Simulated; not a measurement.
**Li_Na (−1) in a 56-atom cell of Na2WO4 (Fd-3m)**

How does the lattice of Na2WO4 (Fd-3m) respond to Li_Na at charge −1, and which states lie at the filling edge? The model is a cell of 56 host atoms with 1 Na taken out and 1 Li put in.

Main program and level: unnamed code; plane-wave PAW DFT, PBEsol; relaxation and single points of a defect supercell at fixed charge in a uniform background.

## (1) Starting point

The cell holds 56 atoms: 15 Na, 1 Li, 8 W and 32 O. Its edges and angles: a = 9.109 Å, b = 9.109 Å, c = 9.109 Å, α = 90.0°, β = 90.0°, γ = 90.0°. It derives from Na2WO4 (space group Fd-3m). Nearest the centre at fractional (0.875, 0.375, 0.625): Li11 at 0.00 Å, O47 at 2.39 Å, O39 at 2.39 Å, O28 at 2.39 Å, O43 at 2.39 Å, O55 at 2.39 Å, O29 at 2.39 Å, Na3 at 3.22 Å. The cell carries charge −1.

The host's dielectric constants go in as inputs: 2.87 for the electrons alone, 6.09 with the ions, from a response run on this crystal (DFPT, PBEsol) at that run's own cell.

The cell's shortest repeat is 9.1 Å.

The total moment is held at 1 μB.

## (2) Geometry, PBEsol

Each atom starts 0.05 Å or so off its site in a random direction: a symmetric start keeps its symmetry, and would miss off-centre moves and Jahn–Teller distortions. Forces are taken at one point at (¼, ¼, ¼). The cell holds 1 electron more than the neutral one, with a uniform background that keeps it neutral on the whole. The electron count is odd, so at least one spin is unpaired; this run locks the moment at 1 μB.

Contents of qm1_M1.relax/input.yaml:

```yaml
crystal:
  lattice:
    - [9.1091061, 0.0, 0.0]
    - [0.0, 9.1091061, 0.0]
    - [0.0, 0.0, 9.1091061]
  atoms:
    - { symbol: Na, position: [0.125, 0.375, 0.375] }
    - { symbol: Na, position: [0.125, 0.875, 0.875] }
    - { symbol: Na, position: [0.625, 0.375, 0.875] }
    - { symbol: Na, position: [0.625, 0.875, 0.375] }
    - { symbol: Na, position: [0.375, 0.125, 0.375] }
    - { symbol: Na, position: [0.375, 0.625, 0.875] }
    - { symbol: Na, position: [0.875, 0.125, 0.875] }
    - { symbol: Na, position: [0.875, 0.625, 0.375] }
    - { symbol: Na, position: [0.375, 0.375, 0.125] }
    - { symbol: Na, position: [0.375, 0.875, 0.625] }
    - { symbol: Na, position: [0.875, 0.375, 0.625] }
    - { symbol: Na, position: [0.875, 0.875, 0.125] }
    - { symbol: Na, position: [0.125, 0.125, 0.125] }
    - { symbol: Na, position: [0.125, 0.625, 0.625] }
    - { symbol: Na, position: [0.625, 0.125, 0.625] }
    - { symbol: Na, position: [0.625, 0.625, 0.125] }
    - { symbol: W, position: [0.25, 0.25, 0.75] }
    - { symbol: W, position: [0.25, 0.75, 0.25] }
    - { symbol: W, position: [0.75, 0.25, 0.25] }
    - { symbol: W, position: [0.75, 0.75, 0.75] }
    - { symbol: W, position: [0.0, 0.0, 0.5] }
    - { symbol: W, position: [0.0, 0.5, 0.0] }
    - { symbol: W, position: [0.5, 0.0, 0.0] }
    - { symbol: W, position: [0.5, 0.5, 0.5] }
    - { symbol: O, position: [0.36328797, 0.13671203, 0.63671203] }
    - { symbol: O, position: [0.36328797, 0.63671203, 0.13671203] }
    - { symbol: O, position: [0.86328797, 0.13671203, 0.13671203] }
    - { symbol: O, position: [0.86328797, 0.63671203, 0.63671203] }
    - { symbol: O, position: [0.13671203, 0.36328797, 0.63671203] }
    - { symbol: O, position: [0.13671203, 0.86328797, 0.13671203] }
    - { symbol: O, position: [0.63671203, 0.36328797, 0.13671203] }
    - { symbol: O, position: [0.63671203, 0.86328797, 0.63671203] }
    - { symbol: O, position: [0.13671203, 0.13671203, 0.86328797] }
    - { symbol: O, position: [0.13671203, 0.63671203, 0.36328797] }
    - { symbol: O, position: [0.63671203, 0.13671203, 0.36328797] }
    - { symbol: O, position: [0.63671203, 0.63671203, 0.86328797] }
    - { symbol: O, position: [0.36328797, 0.36328797, 0.86328797] }
    - { symbol: O, position: [0.36328797, 0.86328797, 0.36328797] }
    - { symbol: O, position: [0.86328797, 0.36328797, 0.36328797] }
    - { symbol: O, position: [0.86328797, 0.86328797, 0.86328797] }
    - { symbol: O, position: [0.38671203, 0.11328797, 0.11328797] }
    - { symbol: O, position: [0.38671203, 0.61328797, 0.61328797] }
    - { symbol: O, position: [0.88671203, 0.11328797, 0.61328797] }
    - { symbol: O, position: [0.88671203, 0.61328797, 0.11328797] }
    - { symbol: O, position: [0.11328797, 0.38671203, 0.11328797] }
    - { symbol: O, position: [0.11328797, 0.88671203, 0.61328797] }
    - { symbol: O, position: [0.61328797, 0.38671203, 0.61328797] }
    - { symbol: O, position: [0.61328797, 0.88671203, 0.11328797] }
    - { symbol: O, position: [0.11328797, 0.11328797, 0.38671203] }
    - { symbol: O, position: [0.11328797, 0.61328797, 0.88671203] }
    - { symbol: O, position: [0.61328797, 0.11328797, 0.88671203] }
    - { symbol: O, position: [0.61328797, 0.61328797, 0.38671203] }
    - { symbol: O, position: [0.38671203, 0.38671203, 0.38671203] }
    - { symbol: O, position: [0.38671203, 0.88671203, 0.88671203] }
    - { symbol: O, position: [0.88671203, 0.38671203, 0.88671203] }
    - { symbol: O, position: [0.88671203, 0.88671203, 0.38671203] }
  supercell: [1, 1, 1]
  defects: [{ substitution: { at: 10, symbol: Li } }]
total_charge: -1
basis:
  ecutwfc: 420
  xc_grid: 2
hamiltonian:
  xc: pbesol
kpoints:
  mp_grid: { grid: [1, 1, 1], shift: [0.25, 0.25, 0.25] }
magnetization:
  spin_polarized: true
  initial_magnetization: 1
  spin_locking: { lock_magnetization: hard }
scf:
  occupations: { method: fixed }
  max_iter: 100
output:
  forces: true
  charged_corrections: { epsilon: 2.87, static_epsilon: 6.09 }
relax:
  f_tol: 0.02
  max_steps: 80
  random_displacement: { amplitude: 0.05, seed: 4223 }
checkpoint:
  write: "../qm1_M1.relax.run"
  compress: false
  write_wavefunctions: true
  write_every: 100000
```

On the command line:

```sh
$ dft run input.yaml --threads 4 --pin off --max-ram 7536MiB --backend cpu --events-out ev --progress --plain --runs-dir out
```

Numbers of over 12 decimals in the logs are rounded to 6 here.

Log:

```text
[... repeated set-up lines and file paths are left out, and long positions are rounded to six places ...]
Engine: dft, aarch64-unknown-linux-gnu
Pseudopotentials: kind: paw
Pseudopotential: Na, paw, valence charge 9, recommended cutoff 420 eV (normal), Na.paw
Pseudopotential: Li, paw, valence charge 3, recommended cutoff 420 eV (normal), Li.paw
Pseudopotential: W, paw, valence charge 14, recommended cutoff 420 eV (normal), W.paw
Pseudopotential: O, paw, valence charge 6, recommended cutoff 420 eV (normal), O.paw
Functional definition: PBEsol
  exchange = pbesol_x
  correlation = pbesol_c
Crystal: 56 atoms, lattice volume = 755.835 Å³
Basis set: ecut = 420 eV, 14771 PW (Γ), exchange–correlation on 128×128×128 points (8 copies of the dense FFT grid, shifted against one another)
Bands: 278, of which v1, the nominal top of the filled ones, is band 222 counted from 1 (221 counted from 0)
Symmetry: 1 space group operations
k-points: 1
Non-local potential: Na, projectors of the file, l = 0: 3, l = 1: 2, l = 2: 1
Non-local potential: Li, projectors of the file, l = 0: 3, l = 1: 2, l = 2: 1
Non-local potential: W, projectors of the file, l = 0: 3, l = 1: 2, l = 2: 2, l = 3: 1
Non-local potential: O, projectors of the file, l = 0: 2, l = 1: 2, l = 2: 1
PAW form: soft (Blöchl's): semilocal exchange-correlation on the pseudo side does not see the compensation charge
PAW frozen core: Na, regenerated for the run's functional, and the local potential with it (the file was generated under x = pbe(κ = 0.804, μ = 0.219515), c = pbe(β = 0.066725))
PAW frozen core: W, regenerated for the run's functional, and the local potential with it (the file was generated under x = pbe(κ = 0.804, μ = 0.219515), c = pbe(β = 0.066725))
PAW frozen core: O, regenerated for the run's functional, and the local potential with it (the file was generated under x = pbe(κ = 0.804, μ = 0.219515), c = pbe(β = 0.066725))
PAW one-centre angular grid: Na, 110 points (default); XC on 64 Gauss nodes
PAW one-centre angular grid: Li, 110 points (default); XC on 64 Gauss nodes
PAW one-centre angular grid: W, 590 points (default); XC on 64 Gauss nodes
PAW one-centre angular grid: O, 110 points (default); XC on 64 Gauss nodes
Initial density: superposition of atomic densities (chi_scale 0.1, normalization cell, long waves kept (reshape's long-wave potential 0.30 eV rms))
Starting moments: Σ|m| = 1 μB on 56 of 56 sites
Initial wavefunctions: pseudopotential atomic-orbital guess
Functional: x = pbesol(κ = 0.804, μ = 0.123457), c = pbesol(β = 0.046)
SCF iter   1: F=—  HF=-122420.407044 eV  |F-HF|=—  |Δ(HF+E_count)|=         —  Δρ=5.53e-2 (↑5.39e-2 ↓5.53e-2)  dr2=1.73e2  dr2_m=1.54e-2  M=1.000 μB ∫|m|=1.002 μB  β_m=0.30  ethr=3.10e-3  ⟨swp⟩=5.0  Hψ=1526  notcnv=0  defer=105
preconditioner: auto → Resta (q_TF=auto, 2.496 Å⁻¹)  ε∞=3.7  [insulator: Δε(μ)=0.527 eV  Ē_g=13.157 eV  n_scr=202 (ndim 8)  ℏωp=21.7 eV  f_vac=0.000  ε∞_Penn≈3.7]
spin=Collinear: Resta preconditioning applied to the charge; magnetization (m = ρ↑ − ρ↓) channel mixes plain (no charge-response kernel on spin).
SCF iter   2: F=—  HF=-122385.481800 eV  |F-HF|=—  |Δ(HF+E_count)|=    3.49e1  Δρ=3.06e-2 (↑2.94e-2 ↓3.06e-2)  dr2=4.85e1  dr2_m=7.18e-3  M=1.000 μB ∫|m|=1.003 μB  β_m=0.43  ethr=3.10e-3  ⟨swp⟩=3.0  Hψ=969  notcnv=0  defer=98
SCF iter   3: F=—  HF=-122371.815492 eV  |F-HF|=—  |Δ(HF+E_count)|=    1.37e1  Δρ=1.39e-2 (↑1.39e-2 ↓1.15e-2)  dr2=6.29e0  dr2_m=1.11e-1  M=1.000 μB ∫|m|=1.021 μB  β_m=0.56  ethr=3.10e-3  ⟨swp⟩=3.0  Hψ=1511  notcnv=0  defer=106
SCF iter   4: F=—  HF=-122370.411159 eV  |F-HF|=—  |Δ(HF+E_count)|=    1.40e0  Δρ=1.26e-2 (↑1.26e-2 ↓4.95e-3)  dr2=4.00e0  dr2_m=2.15e-1  M=1.000 μB ∫|m|=1.084 μB  β_m=0.56  ethr=1.42e-3  ⟨swp⟩=3.0  Hψ=1517  notcnv=0  defer=108
SCF iter   5: F=—  HF=-122369.930207 eV  |F-HF|=—  |Δ(HF+E_count)|=   4.81e-1  Δρ=8.35e-3 (↑8.35e-3 ↓2.89e-3)  dr2=1.54e0  dr2_m=9.71e-2  M=1.000 μB ∫|m|=1.091 μB  β_m=0.56  ethr=9.04e-4  ⟨swp⟩=3.5  Hψ=1461  notcnv=0  defer=104
SCF iter   6: F=—  HF=-122369.744623 eV  |F-HF|=—  |Δ(HF+E_count)|=   1.86e-1  Δρ=7.62e-3 (↑7.62e-3 ↓1.77e-3)  dr2=1.25e0  dr2_m=8.77e-2  M=1.000 μB ∫|m|=1.084 μB  β_m=0.48  ethr=3.48e-4  ⟨swp⟩=3.5  Hψ=1292  notcnv=0  defer=109
SCF iter   7: F=—  HF=-122369.768402 eV  |F-HF|=—  |Δ(HF+E_count)|=   2.38e-2  Δρ=8.89e-3 (↑8.89e-3 ↓1.15e-3)  dr2=1.52e0  dr2_m=1.32e-1  M=1.000 μB ∫|m|=1.109 μB  β_m=0.37  ethr=2.83e-4  ⟨swp⟩=2.5  Hψ=919  notcnv=0  defer=101
SCF iter   8: F=—  HF=-122369.732627 eV  |F-HF|=—  |Δ(HF+E_count)|=   3.58e-2  Δρ=5.72e-3 (↑5.72e-3 ↓1.04e-3)  dr2=6.96e-1  dr2_m=5.52e-2  M=1.000 μB ∫|m|=1.081 μB  β_m=0.38  ethr=2.83e-4  ⟨swp⟩=1.0  Hψ=476  notcnv=0  defer=95
SCF iter   9: F=—  HF=-122369.722232 eV  |F-HF|=—  |Δ(HF+E_count)|=   1.04e-2  Δρ=6.00e-3 (↑6.00e-3 ↓8.23e-4)  dr2=6.11e-1  dr2_m=6.01e-2  M=1.000 μB ∫|m|=1.076 μB  β_m=0.33  ethr=1.57e-4  ⟨swp⟩=2.0  Hψ=478  notcnv=0  defer=100
SCF iter  10: F=—  HF=-122369.700854 eV  |F-HF|=—  |Δ(HF+E_count)|=   2.14e-2  Δρ=3.05e-3 (↑3.05e-3 ↓5.65e-4)  dr2=1.73e-1  dr2_m=1.47e-2  M=1.000 μB ∫|m|=1.058 μB  β_m=0.38  ethr=1.38e-4  ⟨swp⟩=2.5  Hψ=540  notcnv=0  defer=107
SCF iter  11: F=—  HF=-122369.699845 eV  |F-HF|=—  |Δ(HF+E_count)|=   1.01e-3  Δρ=2.33e-3 (↑2.33e-3 ↓3.04e-4)  dr2=7.75e-2  dr2_m=9.35e-3  M=1.000 μB ∫|m|=1.053 μB  β_m=0.43  ethr=3.90e-5  ⟨swp⟩=2.0  Hψ=480  notcnv=0  defer=106
SCF iter  12: F=—  HF=-122369.699667 eV  |F-HF|=—  |Δ(HF+E_count)|=   1.79e-4  Δρ=1.19e-3 (↑1.19e-3 ↓1.90e-4)  dr2=2.41e-2  dr2_m=2.43e-3  M=1.000 μB ∫|m|=1.051 μB  β_m=0.43  ethr=1.75e-5  ⟨swp⟩=1.5  Hψ=478  notcnv=0  defer=102
SCF iter  13: F=—  HF=-122369.700313 eV  |F-HF|=—  |Δ(HF+E_count)|=   6.46e-4  Δρ=1.44e-3 (↑1.44e-3 ↓1.20e-4)  dr2=3.75e-2  dr2_m=3.49e-3  M=1.000 μB ∫|m|=1.053 μB  β_m=0.36  ethr=5.44e-6  ⟨swp⟩=2.5  Hψ=571  notcnv=0  defer=108
SCF iter  14: F=—  HF=-122369.699111 eV  |F-HF|=—  |Δ(HF+E_count)|=   1.20e-3  Δρ=4.47e-4 (↑4.47e-4 ↓6.45e-5)  dr2=2.92e-3  dr2_m=3.53e-4  M=1.000 μB ∫|m|=1.051 μB  β_m=0.47  ethr=5.44e-6  ⟨swp⟩=1.0  Hψ=534  notcnv=0  defer=95
SCF iter  15: F=—  HF=-122369.700822 eV  |F-HF|=—  |Δ(HF+E_count)|=   1.71e-3  Δρ=2.76e-4 (↑2.76e-4 ↓3.90e-5)  dr2=1.13e-3  dr2_m=1.35e-4  M=1.000 μB ∫|m|=1.051 μB  β_m=0.55  ethr=6.60e-7  ⟨swp⟩=1.0  Hψ=516  notcnv=0  defer=82
SCF iter  16: F=—  HF=-122369.700788 eV  |F-HF|=—  |Δ(HF+E_count)|=   3.37e-5  Δρ=1.34e-4 (↑1.34e-4 ↓2.42e-5)  dr2=3.59e-4  dr2_m=3.03e-5  M=1.000 μB ∫|m|=1.052 μB  β_m=0.47  ethr=2.56e-7  ⟨swp⟩=2.0  Hψ=478  notcnv=0  defer=84
[...]
[... the SCF cycles and remarks between the steps are left out from here to the last step ...]
relax step   2: F+E_penalty+E_count = -122370.81759408 eV  Δ(F+E_penalty+E_count) = -1.117e0 eV  max|allowed force component| = 4.591e-1 eV/Å  Δτ_max = 0.1237 Å  (14 SCF iters, dr2 threshold 1.00e-4 eV, accepted)
relax step   3: F+E_penalty+E_count = -122370.88473393 eV  Δ(F+E_penalty+E_count) = -6.714e-2 eV  max|allowed force component| = 2.759e-1 eV/Å  Δτ_max = 0.0634 Å  (15 SCF iters, dr2 threshold 1.32e-5 eV, accepted)
relax step   4: F+E_penalty+E_count = -122370.92329444 eV  Δ(F+E_penalty+E_count) = -3.856e-2 eV  max|allowed force component| = 6.871e-2 eV/Å  Δτ_max = 0.0683 Å  (15 SCF iters, dr2 threshold 4.76e-6 eV, accepted)
relax step   5: F+E_penalty+E_count = -122370.92654782 eV  Δ(F+E_penalty+E_count) = -3.253e-3 eV  max|allowed force component| = 3.778e-2 eV/Å  Δτ_max = 0.0129 Å  (15 SCF iters, accepted)
relax step   6: F+E_penalty+E_count = -122370.92801477 eV  Δ(F+E_penalty+E_count) = -1.467e-3 eV  max|allowed force component| = 2.989e-2 eV/Å  Δτ_max = 0.0257 Å  (15 SCF iters, accepted)
relax step   7: F+E_penalty+E_count = -122370.93124216 eV  Δ(F+E_penalty+E_count) = -3.227e-3 eV  max|allowed force component| = 5.718e-2 eV/Å  Δτ_max = 0.0968 Å  (16 SCF iters, accepted)
relax step   8: F+E_penalty+E_count = -122370.93351048 eV  Δ(F+E_penalty+E_count) = -2.268e-3 eV  max|allowed force component| = 4.459e-2 eV/Å  Δτ_max = 0.0767 Å  (14 SCF iters, dr2 threshold 2.05e-6 eV, accepted)
relax step   9: F+E_penalty+E_count = -122370.93530043 eV  Δ(F+E_penalty+E_count) = -1.790e-3 eV  max|allowed force component| = 1.961e-2 eV/Å  Δτ_max = 0.0449 Å  (14 SCF iters, dr2 threshold 1.21e-6 eV, accepted)
iter 1 solved again at ethr=1.42e-11 eV; its pass at ethr=3.10e-3 eV (dr2=6.27e-8 eV) is discarded
SCF iter   1: F=—  HF=-122370.935300 eV  |F-HF|=—  |Δ(HF+E_count)|=         —  Δρ=1.73e-6 (↑1.73e-6 ↓5.83e-7)  dr2=6.20e-8  dr2_m=4.76e-9  M=1.000 μB ∫|m|=1.055 μB  β_m=0.30  ethr=1.42e-11  ⟨swp⟩=1.0  Hψ=1340  notcnv=0  defer=80
SCF iter   2: F=—  HF=-122370.935300 eV  |F-HF|=—  |Δ(HF+E_count)|=   8.61e-9  Δρ=3.21e-6 (↑3.21e-6 ↓4.74e-7)  dr2=2.12e-7  dr2_m=1.65e-8  M=1.000 μB ∫|m|=1.055 μB  β_m=0.21  ethr=1.40e-11  ⟨swp⟩=3.0  Hψ=1016  notcnv=0  recentre
iter 3 did not close the SCF: its close was put off for a magnetic moment that had not settled (scf_convergence_deferred on its scf_iter line)
SCF iter   3: F=-122370.935300 eV  HF=-122370.935300 eV  |F-HF|=2.62e-10  |Δ(HF+E_count)|=   6.08e-9  Δρ=9.02e-7 (↑9.02e-7 ↓4.40e-7)  dr2=1.59e-8  dr2_m=1.29e-9  M=1.000 μB ∫|m|=1.055 μB  β_m=0.28  ethr=1.40e-11  ⟨swp⟩=2.0  Hψ=1091  notcnv=0
SCF iter   4: F=-122370.935300 eV  HF=-122370.935300 eV  |F-HF|=1.35e-9  |Δ(HF+E_count)|=   3.64e-9  Δρ=3.69e-7 (↑3.69e-7 ↓3.06e-7)  dr2=6.63e-9  dr2_m=6.33e-11  M=1.000 μB ∫|m|=1.055 μB  ethr=3.59e-12  ⟨swp⟩=1.0  Hψ=1040  notcnv=0
SCF 10 converged in 4 iterations: F = -122370.935300 eV  dr2 = 6.63e-9
relax step  10: F+E_penalty+E_count = -122370.93530047 eV  Δ(F+E_penalty+E_count) = -4.072e-8 eV  max|allowed force component| = 1.959e-2 eV/Å  Δτ_max = 0.0000 Å  (4 SCF iters, accepted)
NSCF: frozen V_eff on 1 k-points
the band table was solved once a step of the walk had ended and its energy, with any forces and stress, was formed, with the checks that follow a solve (2139 applications of the Hamiltonian). They found nothing against the state; [...]
SCF converged after 4 iterations
Magnetization: 1.0000 μB (222.0000 up, 221.0000 down)
Absolute magnetization: 1.0610 μB (∫|ρ↑−ρ↓|, with the PAW one-centre terms)
Spin contamination: 0.0009 ħ² per cell (⟨S²⟩ above its minimum at these occupations)
Per-site moments (μB) at R_I (Å): [(0.00129831, 0.975489), (0.000466952, 0.970655), (0.00154512, 0.977183), [... 53 left out ...]
Free energy (F): -122370.935300 eV
Harris-Foulkes:  -122370.935300 eV  (|F-HF|=1.35e-9)
Internal energy: -122370.935300 eV  (E = F + TS)
E sigma→0 (E₀):  -122370.935300 eV
Fermi energy:    9.436021 (↑ 9.436021, ↓ 4.307111) eV
--- Per-component energies (eV) ---
  E_band       = -5719.869266
  E_kinetic    = 11005.199016
  E_local      = -39442.206247  (includes V_loc(G=0)·N_el)
  E_nonlocal   = 3276.002582
  E_hartree    = 13914.246421
  E_xc         = -5029.495692
  E_vxc        = -5643.024837  (∫ρ·V_xc dr)
  E_paw        = -76178.841204  (= ΣΔE_a)
  E_vpaw       = -2744.411037  (= ΣTr[D̂ρ^β])
  E_aug_tail   = 0.079275  (compensation charges beyond the density's cutoff)
  E_ewald      = -29919.643408
  E_core_change = 3.723957  (= ΣΔE_core)
  E_smearing   = -0.000000  (= −TS)
  E_closure    = -0.000000  (closes the sum)
  E_deformation_potential = -14.148288  (in the stress; not in F)
  Σ components = -122370.935300   (vs F -122370.935300, Δ=0.00e0)
--- Forces (eV/Å), atoms counted from 1 ---
  atom   1  Na     0.01114489     0.00344165     0.01047962
  atom   2  Na    -0.00387819     0.00022498    -0.00105153
  atom   3  Na    -0.01058491    -0.00454236    -0.00525162
  [... 3 atoms left out ...]
  atom   7  Na     0.00000084    -0.00065518     0.00453868
  [... 3 atoms left out ...]
  atom  11  Li     0.00249393     0.00604907    -0.01958979
  [... 3 atoms left out ...]
  atom  15  Na    -0.00498178    -0.00436721    -0.00129035
  [... 12 atoms left out ...]
  atom  28  O     -0.00423469     0.00369101     0.00473650
  atom  29  O     -0.00712830     0.00232048     0.00801774
  [... 9 atoms left out ...]
  atom  39  O     -0.00977409    -0.00351067    -0.01628952
  [... 3 atoms left out ...]
  atom  43  O      0.00751536    -0.00935098    -0.00235527
  [... 3 atoms left out ...]
  atom  47  O      0.00930507    -0.00613067     0.00951519
  [... 7 atoms left out ...]
  atom  55  O      0.00054851    -0.00231765    -0.00134906
  [... 1 atom left out ...]
  max |Σ_I F_I| component: 9.50e-5 eV/Å
--- Charged-cell corrections in eV (Makov–Payne, q = -1.000 e, ε = 6.090) ---
  F (periodic)     = -122370.935300  (uncorrected; the corrections below are reported, never added to it)
  E_corr1          = +0.368242  (monopole, q²α_M/2εL)
  F Makov-Payne    = -122370.567058  (F + E_corr1; no measured alignment; for a localised charge, not one spread in a band: unchecked)
  no potential alignment in this run, which stands beside a crystal: run the host's input off dft write-host-input, and read the two finished runs by dft place-levels (neither reads a slab, a wire or a sheet, whose cell leaves a vacuum)
--- Band table (eV) ---
  k-point 0 ↑: bands = ["-68.5779", "-68.5751", "-68.5572", "-68.5264", [... 270 left out ...] "14.3664", "14.4204", "14.5851", "14.6024"]
  k-point 0 ↓: bands = ["-68.5648", "-68.5539", "-68.5449", "-68.4941", [... 270 left out ...] "14.3880", "14.4436", "14.6002", "14.6258"]
--- Relaxed structure (10 steps of the walk, 10 accepted, 0 SCFs on fresh bases) ---
  F+E_penalty+E_count = -122370.93530047 eV   max|allowed force component| = 1.959e-2 eV/Å
  atoms:
    - { symbol: Na, position: [0.120134, 0.373565, 0.378161] }
    - { symbol: Na, position: [0.126059, 0.874132, 0.873797] }
    - { symbol: Na, position: [0.625517, 0.375712, 0.870861] }
    [... 3 atoms left out ...]
    - { symbol: Na, position: [0.874839, 0.124376, 0.870871] }
    [... 3 atoms left out ...]
    - { symbol: Li, position: [0.898350, 0.395305, 0.658028] }
    [... 3 atoms left out ...]
    - { symbol: Na, position: [0.629298, 0.128977, 0.623018] }
    [... 12 atoms left out ...]
    - { symbol: O, position: [0.867197, 0.619723, 0.641594] }
    - { symbol: O, position: [0.123047, 0.366030, 0.640896] }
    [... 9 atoms left out ...]
    - { symbol: O, position: [0.861221, 0.361175, 0.363723] }
    [... 3 atoms left out ...]
    - { symbol: O, position: [0.889253, 0.120584, 0.611187] }
    [... 3 atoms left out ...]
    - { symbol: O, position: [0.616886, 0.388936, 0.611160] }
    [... 7 atoms left out ...]
    - { symbol: O, position: [0.887271, 0.388401, 0.877406] }
    [... 1 atom left out ...]
```

Elapsed: 5.1 min, on 4 threads of Arm Neoverse V1, shared host; peak memory 2.4 GiB.

Step by step:

| step | energy less that of the first step (eV) | largest force component (eV/Å) |
| --- | --- | --- |
| 1 | 0.0000 | 4.1080 |
| 2 | -1.1168 | 0.4591 |
| 3 | -1.1840 | 0.2759 |
| 4 | -1.2225 | 0.0687 |
| 5 | -1.2258 | 0.0378 |
| 6 | -1.2272 | 0.0299 |
| 7 | -1.2305 | 0.0572 |
| 8 | -1.2327 | 0.0446 |
| 9 | -1.2345 | 0.0196 |
| 10 | -1.2345 | 0.0196 |

The atoms that moved most (Å, from the sites as typed, ahead of the random displacement, the mean shift of all atoms taken out):

| atom | dx | dy | dz | length |
| --- | --- | --- | --- | --- |
| Li11 | 0.209 | 0.185 | 0.304 | 0.413 |
| O28 | 0.032 | -0.155 | 0.047 | 0.165 |
| O29 | -0.128 | 0.025 | 0.041 | 0.136 |
| O55 | 0.002 | 0.015 | -0.082 | 0.083 |
| O40 | 0.045 | -0.011 | -0.056 | 0.072 |
| O43 | 0.020 | 0.066 | -0.016 | 0.071 |
| Na8 | -0.016 | -0.043 | 0.043 | 0.063 |
| W20 | 0.029 | -0.046 | -0.026 | 0.060 |

The largest force component ends at 0.0196 eV/Å, within the tolerance of 0.02 eV/Å. The energy fell by 1.23 eV, counted from the randomly displaced start.

Neighbours of Li11 at the end:

| atom | distance (Å) |
| --- | --- |
| O55 | 2.002 |
| O28 | 2.069 |
| O29 | 2.070 |
| O43 | 2.540 |
| O47 | 2.600 |
| O39 | 2.720 |
| Na14 | 2.973 |
| Na7 | 3.146 |
| Na3 | 3.157 |

(Part 1 of 2 ends here.)

[Logs are printed without paths, hosts, clocks, repeated set-up lines and the standing remarks that a program may print on its own settings, such as how far it seeks lower states.]

[Hosts, paths, dates, database ids (printed as entryN), source tags and the programs' standing remarks are cut or masked in the printed files.]

[A defect's name tells the site on which it was built; relaxed atoms can leave that site.]

[For some hosts the program warned that the k-mesh of the response run may be too coarse for force constants and the static dielectric constant; such warnings are not shown here.]
